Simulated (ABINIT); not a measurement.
# BP (F-43m): G0W0 in ABINIT against the k mesh, part 2 of 2

Aim: move the k mesh of a G0W0 run on BP (F-43m) over a wide range.

ABINIT 10.8.3; PBE and many-body steps on it, plane waves. Known limits of the many-body steps: not at the basis limit; coarse k mesh.

So far. Step 5 (Empty states on the mesh, 8×8×8 mesh, 21 bands): On this mesh the gap is 1.280 eV. Step 6 (Screening, 2×2×2 mesh, 17 bands, screening to 106.1 eV): Local fields lower ε∞ by 12 %. On a Γ-centred mesh this coarse the value itself is usually too large, while a short band sum pulls it down.

### 8. Screening, 4×4×4 mesh, 17 bands, screening to 106.1 eV

This step: RPA screening on PBE, plane waves, norm-conserving pseudopotentials.

File run.abi:

```
acell 3*1.0 Angstrom
rprim 
  0.000000000000 2.269000000000 2.269000000000
  2.269000000000 0.000000000000 2.269000000000
  2.269000000000 2.269000000000 0.000000000000
ntypat 2
znucl 5 15
natom 2
typat 1 2
xred 
  0.000000000000 0.000000000000 0.000000000000
  0.250000000000 0.250000000000 0.250000000000
pp_dirpath "pseudos"
pseudos "B.upf, P.upf"
ecut 34
ngkpt 4 4 4
nshiftk 1
shiftk 0 0 0
kptopt 1
chksymbreak 0
istwfk *1
occopt 1
irdwfk 1
optdriver 3
nband 17
ecuteps 3.9
inclvkb 2
awtr 1
symchi 1
indata_prefix "in"
outdata_prefix "out"
tmpdata_prefix "tmp"
```

Launch:

```
OMP_NUM_THREADS=1 mpirun -n 4 abinit run.abi > log
```

Numbers of over 12 decimals in the logs are rounded to 6 here.

Output:

```text
.Version 10.8.3 of ABINIT. v10.8.2 released Aug 2026.

 Symmetries : space group F-4 3 m (#216); Bravais cF (face-center cubic)
[... echo of the input left out ...]
== DATASET  1 ==================================================================
-   mpi_nproc: 4, omp_nthreads: 1 (-1 if OMP is not activated)

--- !DatasetInfo
iteration_state: {dtset: 1, }
dimensions: {natom: 2, nkpt: 8, mband: 17, nsppol: 1, nspinor: 1, nspden: 1, mpw: 1524, }
cutoff_energies: {ecut:  34.0, pawecutdg:  -1.0, }
electrons: {nelect:   8.00000000E+00, charge:   0.00000000E+00, occopt:   1.00000000E+00, tsmear:   1.00000000E-02, }

 SCREENING: Calculation of the susceptibility and dielectric matrices

 Based on a program developped by R.W. Godby, V. Olevano, G. Onida, and L. Reining.
 Incorporated in ABINIT by V. Olevano, G.-M. Rignanese, and M. Torrent.
.Using double precision arithmetic ; gwpc =  8

[... cell and pseudopotentials left out ...]
--------------------------------------------------------------------------------

 ==== K-mesh for the wavefunctions ====
 Number of points in the irreducible wedge :     8
[... list of points left out ...]
 Together with 24 symmetry operations and time-reversal symmetry
 yields    64 points in the full Brillouin Zone.

 ==== Q-mesh for the screening function ====
 Number of points in the irreducible wedge :     8
[... list of points left out ...]
 Together with 24 symmetry operations and time-reversal symmetry
 yields    64 points in the full Brillouin Zone.

 setmesh: FFT mesh size selected  =    24x   24x   24
          total number of points  =        13824

 vcoul_init : cutoff-mode = AUXILIARY_FUNCTION
 q-points for optical limit:   1
     1)      0.000010    0.000020    0.000030

- screening: taking advantage of time-reversal symmetry
- Maximum band index for partially occupied states nbvw = 4
- Remaining bands to be divided among processors   nbcw = 13
- Number of bands treated by each node ~3

 Number of electrons calculated from density =    8.0000; Expected =    8.0000
 average of density, n =  0.050741
 r_s =    1.6757
 omega_plasma =   21.7288 [eV]

 calculating chi0 at frequencies [eV] :
  1    0.000000E+00    0.000000E+00
  2    0.000000E+00    2.172879E+01

--------------------------------------------------------------------------------
  q-point number  1        q = ( 0.000000, 0.000000, 0.000000) [r.l.u.]
--------------------------------------------------------------------------------
[... chi0 elements left out ...]
 For q-point:  0.000010 0.000020 0.000030
  dielectric constant =  12.7098
  dielectric constant without local fields =  13.9002

  Average fulfillment of the sum rule on Im[epsilon] for q-point    1 :     36.02  [%]
[... wings left out ...]
  q-point number  2        q = ( 0.250000, 0.000000, 0.000000) [r.l.u.]
--------------------------------------------------------------------------------
[... chi0 elements left out ...]
  Average fulfillment of the sum rule on Im[epsilon] for q-point    2 :     73.20  [%]

 [... 6 further q-points ...]
```

The job ended after 4 s (4 MPI ranks of Arm Neoverse N1, shared host; peak memory 0.31 GiB; 16 s of CPU time).

Numbers from this step:

| Quantity | Value |
| --- | --- |
| ε∞ with local fields, on this mesh, along the program's q direction | 12.71 |
| the same without local fields | 13.90 |
| plasma frequency | 21.73 eV |
| plane waves in the screening matrix | 59 |

### 9. 4×4×4

The self-energy is evaluated for the states that the input lists, and the levels follow from it, in one-shot runs by the linearised quasiparticle equation.

This step: G0W0 on PBE, plane waves, norm-conserving pseudopotentials.

Changes to run.abi since step 8:

```diff
@@ -23,8 +23,17 @@
 irdwfk 1
-optdriver 3
+optdriver 4
 nband 17
+gwcalctyp 0
+ecutsigx 34
+symsigma 1
+nkptgw 2
+kptgw 
+  0.0000000000 0.0000000000 0.0000000000
+  0.5000000000 0.5000000000 0.0000000000
+bdgw 
+  2 7
+  3 6
 ecuteps 3.9
-inclvkb 2
-awtr 1
-symchi 1
+irdscr 1
+ppmodel 1
 indata_prefix "in"
```

Output:

```text
.Version 10.8.3 of ABINIT. v10.8.2 released Aug 2026.

 Symmetries : space group F-4 3 m (#216); Bravais cF (face-center cubic)
[... echo of the input left out ...]
== DATASET  1 ==================================================================
-   mpi_nproc: 4, omp_nthreads: 1 (-1 if OMP is not activated)

--- !DatasetInfo
iteration_state: {dtset: 1, }
dimensions: {natom: 2, nkpt: 8, mband: 17, nsppol: 1, nspinor: 1, nspden: 1, mpw: 1524, }
cutoff_energies: {ecut:  34.0, pawecutdg:  -1.0, }
electrons: {nelect:   8.00000000E+00, charge:   0.00000000E+00, occopt:   1.00000000E+00, tsmear:   1.00000000E-02, }

 SIGMA: Calculation of the GW corrections

 Based on a program developped by R.W. Godby, V. Olevano, G. Onida, and L. Reining.
 Incorporated in ABINIT by V. Olevano, G.-M. Rignanese, and M. Torrent.
.Using double precision arithmetic ; gwpc =  8

[... cell and pseudopotentials left out ...]
--------------------------------------------------------------------------------

 ==== K-mesh for the wavefunctions ====
 Number of points in the irreducible wedge :     8
[... list of points left out ...]
 Together with 24 symmetry operations and time-reversal symmetry
 yields    64 points in the full Brillouin Zone.

 ==== Q-mesh for screening function ====
 Number of points in the irreducible wedge :     8
[... list of points left out ...]
 Together with 24 symmetry operations and time-reversal symmetry
 yields    64 points in the full Brillouin Zone.

 vcoul_init : cutoff-mode = AUXILIARY_FUNCTION
 q-points for optical limit:   1
     1)      0.000010    0.000020    0.000030
 setmesh: FFT mesh size selected  =    32x   32x   32
          total number of points  =        32768

 Number of electrons calculated from density =    8.0000; Expected =    8.0000
[...]
number of omega for Sigma on real axis              0
 max omega for Sigma on real axis  [eV]           0.00
 zcut for avoiding poles [eV]                     0.10

 EPSILON^-1 parameters (SCR file):
 dimension of the eps^-1 matrix on file             59
 dimension of the eps^-1 matrix used                59
 number of plane-waves for wavefunctions          1459
 number of bands                                    17
 number of q-points in IBZ                           8
 number of frequencies                               2
 number of real frequencies                          1
 number of imag frequencies                          1

 matrix elements of self-energy operator (all in [eV])

 Perturbative Calculation

--- !SelfEnergy_ee
iteration_state: {dtset: 1, }
kpoint     : [   0.000,    0.000,    0.000, ]
spin       : 1
KS_gap     :    3.407
QP_gap     :    4.249
Delta_QP_KS:    0.843
data: !SigmaeeData |
     Band     E0 <VxcDFT>   SigX SigC(E0)      Z dSigC/dE  Sig(E)    E-E0       E
        2   7.266 -13.315 -15.260   2.230   0.800  -0.249 -13.087   0.228   7.493
        3   7.266 -13.315 -15.260   2.230   0.800  -0.249 -13.087   0.228   7.493
        4   7.266 -13.315 -15.260   2.230   0.800  -0.249 -13.087   0.228   7.493
[...]
--- !SelfEnergy_ee
iteration_state: {dtset: 1, }
kpoint     : [   0.500,    0.500,    0.000, ]
spin       : 1
KS_gap     :    5.461
QP_gap     :    6.360
Delta_QP_KS:    0.899
data: !SigmaeeData |
     Band     E0 <VxcDFT>   SigX SigC(E0)      Z dSigC/dE  Sig(E)    E-E0       E
[...]
5   8.613 -10.805  -6.333  -3.509   0.813  -0.231 -10.023   0.783   9.396
        6   8.933 -10.660  -6.086  -3.551   0.818  -0.223  -9.824   0.836   9.769

== END DATASET(S) ==============================================================
================================================================================

 -outvars: echo values of variables after computation  --------
           etotal      0.0000000000E+00
            nband          17
             nkpt           8
          spgroup         216
 [... the other variables as echoed above ...]

 Calculation completed.
```

Elapsed: 3.2 s, on 4 MPI ranks; peak memory 0.33 GiB; 12 s of CPU time.

Numbers from this step:

| Quantity | Value |
| --- | --- |
| G0W0 gap on the points computed | 1.903 eV |
| starting gap on the mesh | 1.347 eV |
| k of the valence top | 0, 0, 0 |
| k of the conduction bottom | 0.5, 0.5, 0 |
| Z at the valence top | 0.8 |
| Z at the conduction bottom | 0.813 |
| least direct G0W0 gap on the computed points | 4.25 eV |

The gap on the mesh goes from 1.35 eV to 1.90 eV, a correction of +0.56 eV.

### 10. Screening, 6×6×6 mesh, 17 bands, screening to 106.1 eV

This step: RPA screening on PBE, plane waves, norm-conserving pseudopotentials.

Changes to run.abi since step 9:

```diff
@@ -15,3 +15,3 @@
 ecut 34
-ngkpt 4 4 4
+ngkpt 6 6 6
 nshiftk 1
@@ -23,17 +23,8 @@
 irdwfk 1
-optdriver 4
+optdriver 3
 nband 17
-gwcalctyp 0
-ecutsigx 34
-symsigma 1
-nkptgw 2
-kptgw 
-  0.0000000000 0.0000000000 0.0000000000
-  0.5000000000 0.5000000000 0.0000000000
-bdgw 
-  2 7
-  3 6
 ecuteps 3.9
-irdscr 1
-ppmodel 1
+inclvkb 2
+awtr 1
+symchi 1
 indata_prefix "in"
```

Output:

```text
.Version 10.8.3 of ABINIT. v10.8.2 released Aug 2026.

 Symmetries : space group F-4 3 m (#216); Bravais cF (face-center cubic)
[... echo of the input left out ...]
== DATASET  1 ==================================================================
-   mpi_nproc: 4, omp_nthreads: 1 (-1 if OMP is not activated)

--- !DatasetInfo
iteration_state: {dtset: 1, }
dimensions: {natom: 2, nkpt: 16, mband: 17, nsppol: 1, nspinor: 1, nspden: 1, mpw: 1524, }
cutoff_energies: {ecut:  34.0, pawecutdg:  -1.0, }
[...]
--------------------------------------------------------------------------------
[... chi0 elements left out ...]
 For q-point:  0.000010 0.000020 0.000030
  dielectric constant =   9.7033
  dielectric constant without local fields =  10.6362

  Average fulfillment of the sum rule on Im[epsilon] for q-point    1 :     35.66  [%]
[... wings left out ...]
  q-point number  2        q = ( 0.166667, 0.000000, 0.000000) [r.l.u.]
--------------------------------------------------------------------------------
[... chi0 elements left out ...]
  Average fulfillment of the sum rule on Im[epsilon] for q-point    2 :     79.84  [%]

 [... 14 further q-points ...]
```

Wall time 13 s (4 MPI ranks); peak memory 0.41 GiB.

This step gave:

| Quantity | Value |
| --- | --- |
| ε∞ with local fields, on this mesh, along the program's q direction | 9.703 |
| the same without local fields | 10.64 |
| plasma frequency | 21.73 eV |
| plane waves in the screening matrix | 59 |

### 11. 6×6×6

This step: G0W0 on PBE, plane waves, norm-conserving pseudopotentials.

Changes to run.abi since step 10:

```diff
@@ -23,8 +23,17 @@
 irdwfk 1
-optdriver 3
+optdriver 4
 nband 17
+gwcalctyp 0
+ecutsigx 34
+symsigma 1
+nkptgw 2
+kptgw 
+  0.0000000000 0.0000000000 0.0000000000
+  0.5000000000 0.5000000000 0.0000000000
+bdgw 
+  2 7
+  3 6
 ecuteps 3.9
-inclvkb 2
-awtr 1
-symchi 1
+irdscr 1
+ppmodel 1
 indata_prefix "in"
```

Output:

```text
.Version 10.8.3 of ABINIT. v10.8.2 released Aug 2026.

 Symmetries : space group F-4 3 m (#216); Bravais cF (face-center cubic)
[... echo of the input left out ...]
== DATASET  1 ==================================================================
-   mpi_nproc: 4, omp_nthreads: 1 (-1 if OMP is not activated)

--- !DatasetInfo
iteration_state: {dtset: 1, }
dimensions: {natom: 2, nkpt: 16, mband: 17, nsppol: 1, nspinor: 1, nspden: 1, mpw: 1524, }
cutoff_energies: {ecut:  34.0, pawecutdg:  -1.0, }
[...]
Band     E0 <VxcDFT>   SigX SigC(E0)      Z dSigC/dE  Sig(E)    E-E0       E
[...]
5   8.613 -10.826  -6.523  -3.358   0.812  -0.232 -10.060   0.767   9.380
        6   8.933 -10.680  -6.271  -3.399   0.817  -0.224  -9.856   0.825   9.757

== END DATASET(S) ==============================================================
================================================================================

 -outvars: echo values of variables after computation  --------
           etotal      0.0000000000E+00
            nband          17
             nkpt          16
          spgroup         216
 [... the other variables as echoed above ...]

 Calculation completed.
```

Elapsed: 3.7 s, on 4 MPI ranks; peak memory 0.43 GiB; 15 s of CPU time.

This step gave:

| Item | Value |
| --- | --- |
| G0W0 gap on the points computed | 1.927 eV |
| starting gap on the mesh | 1.347 eV |
| k of the valence top | 0, 0, 0 |
| k of the conduction bottom | 0.5, 0.5, 0 |
| least direct G0W0 gap on the computed points | 4.265 eV |

Against the run before, the gap moves by +0.024 eV.

### 12. Screening, 8×8×8 mesh, 17 bands, screening to 106.1 eV

This step: RPA screening on PBE, plane waves, norm-conserving pseudopotentials.

Changes to run.abi since step 11:

```diff
@@ -15,3 +15,3 @@
 ecut 34
-ngkpt 6 6 6
+ngkpt 8 8 8
 nshiftk 1
@@ -23,17 +23,8 @@
 irdwfk 1
-optdriver 4
+optdriver 3
 nband 17
-gwcalctyp 0
-ecutsigx 34
-symsigma 1
-nkptgw 2
-kptgw 
-  0.0000000000 0.0000000000 0.0000000000
-  0.5000000000 0.5000000000 0.0000000000
-bdgw 
-  2 7
-  3 6
 ecuteps 3.9
-irdscr 1
-ppmodel 1
+inclvkb 2
+awtr 1
+symchi 1
 indata_prefix "in"
```

Output:

```text
.Version 10.8.3 of ABINIT. v10.8.2 released Aug 2026.

 Symmetries : space group F-4 3 m (#216); Bravais cF (face-center cubic)
[... echo of the input left out ...]
== DATASET  1 ==================================================================
-   mpi_nproc: 4, omp_nthreads: 1 (-1 if OMP is not activated)

--- !DatasetInfo
iteration_state: {dtset: 1, }
dimensions: {natom: 2, nkpt: 29, mband: 17, nsppol: 1, nspinor: 1, nspden: 1, mpw: 1524, }
cutoff_energies: {ecut:  34.0, pawecutdg:  -1.0, }
[...]
--------------------------------------------------------------------------------
[... chi0 elements left out ...]
 For q-point:  0.000010 0.000020 0.000030
  dielectric constant =   8.8842
  dielectric constant without local fields =   9.7681

  Average fulfillment of the sum rule on Im[epsilon] for q-point    1 :     35.64  [%]
[... wings left out ...]
  q-point number  2        q = ( 0.125000, 0.000000, 0.000000) [r.l.u.]
--------------------------------------------------------------------------------
[... chi0 elements left out ...]
  Average fulfillment of the sum rule on Im[epsilon] for q-point    2 :     82.73  [%]

 [... 27 further q-points ...]
```

The job ended after 52 s (4 MPI ranks; peak memory 0.57 GiB; 3.4 min of CPU time).

This step gave:

```
ε∞ with local fields, on this mesh, along the program's q direction : 8.884
the same without local fields                                       : 9.768
plasma frequency                                                    : 21.73 eV
plane waves in the screening matrix                                 : 59
```

### 13. 8×8×8

This step: G0W0 on PBE, plane waves, norm-conserving pseudopotentials.

Changes to run.abi since step 12:

```diff
@@ -23,8 +23,17 @@
 irdwfk 1
-optdriver 3
+optdriver 4
 nband 17
+gwcalctyp 0
+ecutsigx 34
+symsigma 1
+nkptgw 2
+kptgw 
+  0.0000000000 0.0000000000 0.0000000000
+  0.3750000000 0.3750000000 0.0000000000
+bdgw 
+  2 7
+  3 6
 ecuteps 3.9
-inclvkb 2
-awtr 1
-symchi 1
+irdscr 1
+ppmodel 1
 indata_prefix "in"
```

Output:

```text
.Version 10.8.3 of ABINIT. v10.8.2 released Aug 2026.

 Symmetries : space group F-4 3 m (#216); Bravais cF (face-center cubic)
[... echo of the input left out ...]
== DATASET  1 ==================================================================
-   mpi_nproc: 4, omp_nthreads: 1 (-1 if OMP is not activated)

--- !DatasetInfo
iteration_state: {dtset: 1, }
dimensions: {natom: 2, nkpt: 29, mband: 17, nsppol: 1, nspinor: 1, nspden: 1, mpw: 1524, }
cutoff_energies: {ecut:  34.0, pawecutdg:  -1.0, }
[...]
Band     E0 <VxcDFT>   SigX SigC(E0)      Z dSigC/dE  Sig(E)    E-E0       E
[...]
5   8.546 -11.025  -6.829  -3.200   0.812  -0.231 -10.216   0.809   9.355
        6   9.957 -10.566  -5.909  -3.617   0.815  -0.227  -9.719   0.847  10.803

== END DATASET(S) ==============================================================
================================================================================

 -outvars: echo values of variables after computation  --------
           etotal      0.0000000000E+00
            nband          17
             nkpt          29
          spgroup         216
 [... the other variables as echoed above ...]

 Calculation completed.
```

Elapsed: 5.4 s, on 4 MPI ranks; peak memory 0.48 GiB.

This step gave:

```
G0W0 gap on the points computed              : 1.908 eV
starting gap on the mesh                     : 1.280 eV
k of the valence top                         : 0, 0, 0
k of the conduction bottom                   : 0.375, 0.375, 0
least direct G0W0 gap on the computed points : 4.268 eV
```

Against the run before, the gap moves by −0.019 eV.

### 14. Side by side

Times are wall times on 4 MPI ranks of Arm Neoverse N1, shared host, good to a factor of about two. A run's time includes the screening step that it read.

```csv
run,mesh,bands,screening cutoff (eV),DFT gap (eV),gap on the mesh (eV),direct (eV),ε∞ used,time
2×2×2,2×2×2,17,106.1,1.347,1.767,4.219,26.67,5.7 s
4×4×4,4×4×4,17,106.1,1.347,1.903,4.250,12.71,7.3 s
6×6×6,6×6×6,17,106.1,1.347,1.927,4.265,9.70,16 s
8×8×8,8×8×8,17,106.1,1.280,1.908,4.268,8.88,57 s
```

### 15. Outcome

- 2×2×2: 1.767 eV
- 4×4×4: 1.903 eV
- 6×6×6: 1.927 eV
- 8×8×8: 1.908 eV
- known limits: not at the basis limit; coarse k mesh

**Reading.** The setting moved: k mesh. From 2×2×2 to 8×8×8 the gap moves by +0.14 eV, for 10.0 times the time. The last step still moves it by −0.019 eV. Bands and screening cutoff are coupled, so a series along one setting does not show full convergence. Bands and cutoff are finite, so the gap is not at the basis limit. The miss can reach some tenths of an eV and take either sign; the mesh is an error of its own. In the G0W0 runs levels were corrected at 2 k points alone, so a gap called «on the mesh» is the least over those, and an edge elsewhere would be missed. The 2×2×2 mesh is coarse for this cell, which bears on the long-range parts of exchange and screening.

[Paths, hosts, dates, memory and timing lines, banners, echoed tables and standing remarks are left out of the program output.]

[Logs are printed without paths, hosts, clocks, repeated set-up lines and the standing remarks that a program may print on its own settings, such as how far it seeks lower states.]

[Runs of the session that timed out or met a known fault of the program may be left out.]

[Hosts, paths, dates, database ids (printed as entryN), source tags and the programs' standing remarks are cut or masked in the printed files.]

[G0W0 gaps are taken among the corrected bands and points alone; a level outside them can change the order at an edge.]

[Where the unnamed code stands beside ABINIT at settings called matched, ABINIT's density can come from a denser mesh and the files from another edition; pairs whose starting gaps differed by over 0.03 eV were left out, so agreement reads better than it is.]
